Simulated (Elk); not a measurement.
# How the functional moves the magnetism of MnRh, part 2 of 2

Aim: see how far moments and order energies of MnRh move with the functional, and what each set costs.

Elk 11.2.3 (patched build); several functionals; all-electron APW+lo, Dirac cores, scalar-relativistic bands.

So far, largest spin moment in the muffin-tin sphere (μB): step 2 (rung 1 (LDA (Perdew-Wang)), start ferro +) 3.42; step 3 (rung 1 (LDA (Perdew-Wang)), start antiferro q=(1/2,1/2,1/2) +-) 3.45; step 4 (rung 2 (PBE), start ferro +) 3.51; step 5 (rung 2 (PBE), start antiferro q=(1/2,1/2,1/2) +-) 3.60; step 6 (rung 3 (PBEsol), start ferro +) 3.49.

**7. Set 3 (PBEsol), start antiferro q=(1/2,1/2,1/2) +-**

Level of this step: PBEsol; all-electron APW+lo, Dirac cores, scalar-relativistic bands (Elk).

elk.in

```
tasks
  0

xctype
  22

rgkmax
  7.0

nempty
  12

swidth
  0.002

reducebf
  0.5

epsengy
  1e-05

maxscl
  100

lmaxi
  3

spinpol
  .true.

sppath
  './'

avec
  11.50465264672 0.00000000000 0.00000000000
  5.75232632336 5.75232632336 0.00000000000
  5.75232632336 0.00000000000 5.75232632336

atoms
  2
  'Mn.in'
  2
  0.0000000000 0.0000000000 0.0000000000   0.000000 0.000000 -0.175000
  0.5000000000 0.0000000000 0.0000000000   0.000000 0.000000 0.175000
  'Rh.in'
  2
  0.7500000000 0.5000000000 0.5000000000   0.000000 0.000000 0.000000
  0.2500000000 0.5000000000 0.5000000000   0.000000 0.000000 0.000000

ngridk
  4 8 8
```

Run with:

```sh
$ OMP_NUM_THREADS=2 elk
```

Numbers of over 12 decimals in the logs are rounded to 6 here.

Log:

```text
┌─────────────────────────┐
│ Elk code version 11.2.3 │
└─────────────────────────┘

All units are atomic (Hartree, Bohr, etc.)

┌─────────────────────────────────────────────────┐
│ Ground-state run starting from atomic densities │
└─────────────────────────────────────────────────┘

Lattice vectors :
   11.50465265       0.000000000       0.000000000
   5.752326323       5.752326323       0.000000000
   5.752326323       0.000000000       5.752326323

Species : 1 (Mn)
 muffin-tin radius :    2.367197149
[...]
total calculated charge     :    139.9987385
 total charge                :    140.0000000
 error                       :   0.1261543192E-02

Moments :
 interstitial                :   0.5661917131E-16
 muffin-tins
  species : 1 (Mn)
   atom 1                    :    3.566408517
   atom 2                    :   -3.566408517
  species : 2 (Rh)
   atom 1                    :   0.4331428998E-21
   atom 2                    :   0.4331428998E-21
 total in muffin-tins        :   0.8662857997E-21
 total moment                :   0.5662003760E-16

┌──────────────────────────────┐
│ Self-consistent loop stopped │
└──────────────────────────────┘

Wrote STATE.OUT

[key lines of the parts left out:]
total energy                :     -11880.904330332
```

It took 3.4 min on 2 threads of Arm Neoverse V1, shared host; peak memory 0.27 GiB.

This step gave:

```yaml
magnetization: 0 μB
final_state: antiferromagnetic
largest_moment: 3.566 μB
```

This start lies +63.2 meV a seeded atom from the first, a change of -1.0 meV since set 2; its largest moment is 3.57 μB.

**8. Set 4 (revPBE), start ferro +**

elk.in

```
tasks
  0

xctype
  21

rgkmax
  7.0

nempty
  12

swidth
  0.002

reducebf
  0.5

epsengy
  1e-05

maxscl
  100

lmaxi
  3

spinpol
  .true.

sppath
  './'

avec
  5.75232632336 0.00000000000 0.00000000000
  0.00000000000 5.75232632336 0.00000000000
  0.00000000000 0.00000000000 5.75232632336

atoms
  2
  'Mn.in'
  1
  0.0000000000 0.0000000000 0.0000000000   0.000000 0.000000 -0.175000
  'Rh.in'
  1
  0.5000000000 0.5000000000 0.5000000000   0.000000 0.000000 0.000000

ngridk
  8 8 8
```

Run with:

```sh
$ OMP_NUM_THREADS=2 elk
```

Log:

```text
┌─────────────────────────┐
│ Elk code version 11.2.3 │
└─────────────────────────┘

All units are atomic (Hartree, Bohr, etc.)

┌─────────────────────────────────────────────────┐
│ Ground-state run starting from atomic densities │
└─────────────────────────────────────────────────┘

Lattice vectors :
   5.752326323       0.000000000       0.000000000
   0.000000000       5.752326323       0.000000000
   0.000000000       0.000000000       5.752326323

Species : 1 (Mn)
 muffin-tin radius :    2.367197149
[...]
total in muffin-tins        :    67.79647703
 total calculated charge     :    69.99975617
 total charge                :    70.00000000
 error                       :   0.2438256133E-03

Moments :
 interstitial                :   0.6912141191E-01
 muffin-tins
  species : 1 (Mn)
   atom 1                    :    3.543908939
  species : 2 (Rh)
   atom 1                    :   0.5457479290
 total in muffin-tins        :    4.089656868
 total moment                :    4.158778280

┌──────────────────────────────┐
│ Self-consistent loop stopped │
└──────────────────────────────┘

Wrote STATE.OUT

[key lines of the parts left out:]
total energy                :     -5944.2473399512
```

Run time: 87 s. Hardware: 2 threads; peak memory 0.19 GiB.

This step gave:

```yaml
magnetization: 4.159 μB
final_state: ferromagnetic
largest_moment: 3.544 μB
```

The largest moment moves by +0.05 μB from set 3, at 1.0 times its CPU time.

**9. Set 4 (revPBE), start antiferro q=(1/2,1/2,1/2) +-**

elk.in

```
tasks
  0

xctype
  21

rgkmax
  7.0

nempty
  12

swidth
  0.002

reducebf
  0.5

epsengy
  1e-05

maxscl
  100

lmaxi
  3

spinpol
  .true.

sppath
  './'

avec
  11.50465264672 0.00000000000 0.00000000000
  5.75232632336 5.75232632336 0.00000000000
  5.75232632336 0.00000000000 5.75232632336

atoms
  2
  'Mn.in'
  2
  0.0000000000 0.0000000000 0.0000000000   0.000000 0.000000 -0.175000
  0.5000000000 0.0000000000 0.0000000000   0.000000 0.000000 0.175000
  'Rh.in'
  2
  0.7500000000 0.5000000000 0.5000000000   0.000000 0.000000 0.000000
  0.2500000000 0.5000000000 0.5000000000   0.000000 0.000000 0.000000

ngridk
  4 8 8
```

Run with:

```sh
$ OMP_NUM_THREADS=2 elk
```

Log:

```text
┌─────────────────────────┐
│ Elk code version 11.2.3 │
└─────────────────────────┘

All units are atomic (Hartree, Bohr, etc.)

┌─────────────────────────────────────────────────┐
│ Ground-state run starting from atomic densities │
└─────────────────────────────────────────────────┘

Lattice vectors :
   11.50465265       0.000000000       0.000000000
   5.752326323       5.752326323       0.000000000
   5.752326323       0.000000000       5.752326323

Species : 1 (Mn)
 muffin-tin radius :    2.367197149
[...]
total calculated charge     :    139.9987597
 total charge                :    140.0000000
 error                       :   0.1240304840E-02

Moments :
 interstitial                :   0.5527424913E-16
 muffin-tins
  species : 1 (Mn)
   atom 1                    :    3.640477011
   atom 2                    :   -3.640477011
  species : 2 (Rh)
   atom 1                    :   0.8849194545E-21
   atom 2                    :   0.8849194545E-21
 total in muffin-tins        :   0.1769838909E-20
 total moment                :   0.5527601897E-16

┌──────────────────────────────┐
│ Self-consistent loop stopped │
└──────────────────────────────┘

Wrote STATE.OUT

[key lines of the parts left out:]
total energy                :     -11888.490084005
```

Run time: 3.7 min. Hardware: 2 threads; peak memory 0.28 GiB.

Read from the output:

- magnetization: 0 μB
- final state: antiferromagnetic
- largest moment: 3.640 μB

This start lies +62.5 meV a seeded atom from the first, a change of -0.6 meV since set 3; its largest moment is 3.64 μB.

**10. Set 5 (Wu-Cohen GGA), start ferro +**

elk.in

```
tasks
  0

xctype
  100 118 130

rgkmax
  7.0

nempty
  12

swidth
  0.002

reducebf
  0.5

epsengy
  1e-05

maxscl
  100

lmaxi
  3

spinpol
  .true.

sppath
  './'

avec
  5.75232632336 0.00000000000 0.00000000000
  0.00000000000 5.75232632336 0.00000000000
  0.00000000000 0.00000000000 5.75232632336

atoms
  2
  'Mn.in'
  1
  0.0000000000 0.0000000000 0.0000000000   0.000000 0.000000 -0.175000
  'Rh.in'
  1
  0.5000000000 0.5000000000 0.5000000000   0.000000 0.000000 0.000000

ngridk
  8 8 8
```

Run with:

```sh
$ OMP_NUM_THREADS=2 elk
```

Log:

```text
┌─────────────────────────┐
│ Elk code version 11.2.3 │
└─────────────────────────┘

All units are atomic (Hartree, Bohr, etc.)

┌─────────────────────────────────────────────────┐
│ Ground-state run starting from atomic densities │
└─────────────────────────────────────────────────┘

Lattice vectors :
   5.752326323       0.000000000       0.000000000
   0.000000000       5.752326323       0.000000000
   0.000000000       0.000000000       5.752326323

Species : 1 (Mn)
 muffin-tin radius :    2.367197149
[...]
total in muffin-tins        :    67.79722920
 total calculated charge     :    69.99974784
 total charge                :    70.00000000
 error                       :   0.2521553717E-03

Moments :
 interstitial                :   0.7486888918E-01
 muffin-tins
  species : 1 (Mn)
   atom 1                    :    3.491592761
  species : 2 (Rh)
   atom 1                    :   0.5658488426
 total in muffin-tins        :    4.057441604
 total moment                :    4.132310493

┌──────────────────────────────┐
│ Self-consistent loop stopped │
└──────────────────────────────┘

Wrote STATE.OUT

[key lines of the parts left out:]
total energy                :     -5942.9018140410
```

Wall time 86 s (2 threads); peak memory 0.19 GiB.

This step gave:

| Quantity | Value |
| --- | --- |
| magnetization | 4.132 μB |
| final state | ferromagnetic |
| largest moment | 3.492 μB |

The largest moment moves by -0.05 μB from set 4, at 0.97 times its CPU time.

**11. Set 5 (Wu-Cohen GGA), start antiferro q=(1/2,1/2,1/2) +-**

elk.in

```
tasks
  0

xctype
  100 118 130

rgkmax
  7.0

nempty
  12

swidth
  0.002

reducebf
  0.5

epsengy
  1e-05

maxscl
  100

lmaxi
  3

spinpol
  .true.

sppath
  './'

avec
  11.50465264672 0.00000000000 0.00000000000
  5.75232632336 5.75232632336 0.00000000000
  5.75232632336 0.00000000000 5.75232632336

atoms
  2
  'Mn.in'
  2
  0.0000000000 0.0000000000 0.0000000000   0.000000 0.000000 -0.175000
  0.5000000000 0.0000000000 0.0000000000   0.000000 0.000000 0.175000
  'Rh.in'
  2
  0.7500000000 0.5000000000 0.5000000000   0.000000 0.000000 0.000000
  0.2500000000 0.5000000000 0.5000000000   0.000000 0.000000 0.000000

ngridk
  4 8 8
```

Run with:

```sh
$ OMP_NUM_THREADS=2 elk
```

Log:

```text
┌─────────────────────────┐
│ Elk code version 11.2.3 │
└─────────────────────────┘

All units are atomic (Hartree, Bohr, etc.)

┌─────────────────────────────────────────────────┐
│ Ground-state run starting from atomic densities │
└─────────────────────────────────────────────────┘

Lattice vectors :
   11.50465265       0.000000000       0.000000000
   5.752326323       5.752326323       0.000000000
   5.752326323       0.000000000       5.752326323

Species : 1 (Mn)
 muffin-tin radius :    2.367197149
[...]
total calculated charge     :    139.9987421
 total charge                :    140.0000000
 error                       :   0.1257949047E-02

Moments :
 interstitial                :   0.5865398279E-16
 muffin-tins
  species : 1 (Mn)
   atom 1                    :    3.563244712
   atom 2                    :   -3.563244712
  species : 2 (Rh)
   atom 1                    :   0.7066346717E-21
   atom 2                    :   0.7066346717E-21
 total in muffin-tins        :   0.1413269343E-20
 total moment                :   0.5865539606E-16

┌──────────────────────────────┐
│ Self-consistent loop stopped │
└──────────────────────────────┘

Wrote STATE.OUT

[key lines of the parts left out:]
total energy                :     -11885.799091966
```

The job ended after 4.2 min (2 threads; peak memory 0.28 GiB; 8.1 min of CPU time).

Numbers from this step:

| Quantity | Value |
| --- | --- |
| magnetization | 0 μB |
| final state | antiferromagnetic |
| largest moment | 3.563 μB |

This start lies +61.7 meV a seeded atom from the first, a change of -0.8 meV since set 4; its largest moment is 3.56 μB.

**12. Set 6 (AM05), start ferro +**

elk.in

```
tasks
  0

xctype
  100 120 135

rgkmax
  7.0

nempty
  12

swidth
  0.002

reducebf
  0.5

epsengy
  1e-05

maxscl
  100

lmaxi
  3

spinpol
  .true.

sppath
  './'

avec
  5.75232632336 0.00000000000 0.00000000000
  0.00000000000 5.75232632336 0.00000000000
  0.00000000000 0.00000000000 5.75232632336

atoms
  2
  'Mn.in'
  1
  0.0000000000 0.0000000000 0.0000000000   0.000000 0.000000 -0.175000
  'Rh.in'
  1
  0.5000000000 0.5000000000 0.5000000000   0.000000 0.000000 0.000000

ngridk
  8 8 8
```

Run with:

```sh
$ OMP_NUM_THREADS=2 elk
```

Log:

```text
┌─────────────────────────┐
│ Elk code version 11.2.3 │
└─────────────────────────┘

All units are atomic (Hartree, Bohr, etc.)

┌─────────────────────────────────────────────────┐
│ Ground-state run starting from atomic densities │
└─────────────────────────────────────────────────┘

Lattice vectors :
   5.752326323       0.000000000       0.000000000
   0.000000000       5.752326323       0.000000000
   0.000000000       0.000000000       5.752326323

Species : 1 (Mn)
 muffin-tin radius :    2.367197149
[...]
total in muffin-tins        :    67.78692631
 total calculated charge     :    69.99974952
 total charge                :    70.00000000
 error                       :   0.2504761330E-03

Moments :
 interstitial                :   0.7942343572E-01
 muffin-tins
  species : 1 (Mn)
   atom 1                    :    3.486226740
  species : 2 (Rh)
   atom 1                    :   0.5696511674
 total in muffin-tins        :    4.055877907
 total moment                :    4.135301343

┌──────────────────────────────┐
│ Self-consistent loop stopped │
└──────────────────────────────┘

Wrote STATE.OUT

[key lines of the parts left out:]
total energy                :     -5937.5476319585
```

It took 89 s on 2 threads; peak memory 0.19 GiB; 2.9 min of CPU time.

Numbers from this step:

| Quantity | Value |
| --- | --- |
| magnetization | 4.135 μB |
| final state | ferromagnetic |
| largest moment | 3.486 μB |

The largest moment moves by -0.01 μB from set 5, at 1.0 times its CPU time.

**13. Set 6 (AM05), start antiferro q=(1/2,1/2,1/2) +-**

elk.in

```
tasks
  0

xctype
  100 120 135

rgkmax
  7.0

nempty
  12

swidth
  0.002

reducebf
  0.5

epsengy
  1e-05

maxscl
  100

lmaxi
  3

spinpol
  .true.

sppath
  './'

avec
  11.50465264672 0.00000000000 0.00000000000
  5.75232632336 5.75232632336 0.00000000000
  5.75232632336 0.00000000000 5.75232632336

atoms
  2
  'Mn.in'
  2
  0.0000000000 0.0000000000 0.0000000000   0.000000 0.000000 -0.175000
  0.5000000000 0.0000000000 0.0000000000   0.000000 0.000000 0.175000
  'Rh.in'
  2
  0.7500000000 0.5000000000 0.5000000000   0.000000 0.000000 0.000000
  0.2500000000 0.5000000000 0.5000000000   0.000000 0.000000 0.000000

ngridk
  4 8 8
```

Run with:

```sh
$ OMP_NUM_THREADS=2 elk
```

Log:

```text
┌─────────────────────────┐
│ Elk code version 11.2.3 │
└─────────────────────────┘

All units are atomic (Hartree, Bohr, etc.)

┌─────────────────────────────────────────────────┐
│ Ground-state run starting from atomic densities │
└─────────────────────────────────────────────────┘

Lattice vectors :
   11.50465265       0.000000000       0.000000000
   5.752326323       5.752326323       0.000000000
   5.752326323       0.000000000       5.752326323

Species : 1 (Mn)
 muffin-tin radius :    2.367197149
[...]
total calculated charge     :    139.9987389
 total charge                :    140.0000000
 error                       :   0.1261141972E-02

Moments :
 interstitial                :   0.5700327923E-16
 muffin-tins
  species : 1 (Mn)
   atom 1                    :    3.556311756
   atom 2                    :   -3.556311756
  species : 2 (Rh)
   atom 1                    :  -0.5114641071E-21
   atom 2                    :  -0.5114641071E-21
 total in muffin-tins        :  -0.1022928214E-20
 total moment                :   0.5700225630E-16

┌──────────────────────────────┐
│ Self-consistent loop stopped │
└──────────────────────────────┘

Wrote STATE.OUT

[key lines of the parts left out:]
total energy                :     -11875.090718522
```

The job ended after 4.8 min (2 threads; peak memory 0.28 GiB).

Numbers from this step:

```
magnetization  : 0 μB
final state    : antiferromagnetic
largest moment : 3.556 μB
```

This start lies +61.8 meV a seeded atom from the first, a change of +0.1 meV since set 5; its largest moment is 3.56 μB.

**14. The sets together**

List, by row:

| set | functional | state from the first start | state from the second start | second less first (meV a seeded atom) | moment, first (μB) | moment, second (μB) | CPU time (s) |
| --- | --- | --- | --- | --- | --- | --- | --- |
| 1 | LDA (Perdew-Wang) | ferromagnetic | antiferromagnetic | 54.81 | 3.422 | 3.451 | 292.2 |
| 2 | PBE | ferromagnetic | antiferromagnetic | 64.16 | 3.514 | 3.599 | 595.5 |
| 3 | PBEsol | ferromagnetic | antiferromagnetic | 63.17 | 3.493 | 3.566 | 558.3 |
| 4 | revPBE | ferromagnetic | antiferromagnetic | 62.53 | 3.544 | 3.64 | 594.7 |
| 5 | Wu-Cohen GGA | ferromagnetic | antiferromagnetic | 61.72 | 3.492 | 3.563 | 654.8 |
| 6 | AM05 | ferromagnetic | antiferromagnetic | 61.84 | 3.486 | 3.556 | 717.8 |

**15. Outcome**

```yaml
range_of_the_moment_in_the_table_first_start: 3.42 to 3.54 μB
range_of_cpu_time: 4.9 min to 12 min
range_of_the_energy_difference: 54.8 to 64.2 meV a seeded atom
```

**Reading.** For the first start the functionals give moments from 3.42 to 3.54 μB and energy differences from 54.8 to 64.2 meV a seeded atom; all use the same cell, so differences in their own lattice constants don't enter. The first start ends lower on every set of the table. The other start's moment moves more, from 3.5 to 3.64 μB.

[Logs and program files are shortened in this print: banners, set-up blocks, solver, clock and traceback lines can be left out without a mark of their own.]

[Logs are printed without paths, hosts, clocks, repeated set-up lines and the standing remarks that a program may print on its own settings, such as how far it seeks lower states.]

[Hosts, paths, dates, database ids (printed as entryN), source tags and the programs' standing remarks are cut or masked in the printed files.]

[Where a cell is said to come from a database of computed structures, the database is the Materials Project.]
